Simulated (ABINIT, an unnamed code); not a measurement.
Two runs on Selenium (P3_121, 3 atoms a cell).

The structure is trigonal, space group P3_121 (No. 152). Conventional cell: a = 4.366 Å, b = 4.366 Å, c = 4.954 Å, α = 90.00°, β = 90.00°, γ = 120.00°. Nearest to Se lie 2 Se at 2.37 Å.

```xyz
3
Lattice="4.3662 0.0000 0.0000 -2.1831 3.7812 0.0000 0.0000 0.0000 4.9536" Properties=species:S:1:pos:R:3 pbc="T T T"
Se    0.9841    0.0000    1.6512
Se   -0.4921    0.8523    3.3024
Se    1.6910    2.9289    0.0000
```

The cell and positions come from the Crystallography Open Database and are kept as given unless a step says otherwise.

The first (ABINIT, G0W0 on PBE, norm-conserving files, 3×3×4 mesh, 135 bands, screening to 141.5 eV, Godby-Needs plasmon pole) moved the gap on the mesh from 1.26 eV to 1.93 eV.

What gap does the second give (ABINIT, G0W0 on PBE, norm-conserving files, 3×3×4 mesh, 135 bands, screening to 141.5 eV, Engel-Farid plasmon pole)?

1.97 eV, that is +0.04 eV from the first. These two treatments agree here; that need not hold for other pole counts or grids.

In the G0W0 run levels were corrected at 2 k points alone, so a gap called «on the mesh» is the least over those, and an edge elsewhere would be missed.

A denser mesh or path gives a starting gap of 1.03 eV: the GW mesh misses a band edge, so its gaps are not the fundamental one.

Wall times in the study that this comes from, which may hold more runs than are used here (ABINIT, PBE, Se, 3 atoms, k-mesh 3×3×4, cutoff 48 Ha), all on 8 MPI ranks of Arm Neoverse V2, shared host:

| run | bands | screening cutoff | frequencies | runs | wall time |
| --- | --- | --- | --- | --- | --- |
| SCF | – | – | – | 1 | 25 s |
| states at fixed density | 308 | – | – | 1 | 3.4 min |
| screening | 135 | 5.2 Ha | plasmon pole | 1 | 91 s |
| G0W0 self-energy | 135 | 5.2 Ha | plasmon pole | 2 | 7 to 11 s each |

Each time is that of one step. Some steps read the files of earlier runs, which need not all be listed here.

[Paths, hosts, dates, memory and timing lines, banners, echoed tables and standing remarks are left out of the program output.]

[Logs are printed without paths, hosts, clocks, repeated set-up lines and the standing remarks that a program may print on its own settings, such as how far it seeks lower states.]

[Runs of the session that timed out or met a known fault of the program may be left out.]

[Hosts, paths, dates, database ids (printed as entryN), source tags and the programs' standing remarks are cut or masked in the printed files.]

[G0W0 gaps are taken among the corrected bands and points alone; a level outside them can change the order at an edge.]

[Where the unnamed code stands beside ABINIT at settings called matched, ABINIT's density can come from a denser mesh and the files from another edition; pairs whose starting gaps differed by over 0.03 eV were left out, so agreement reads better than it is.]
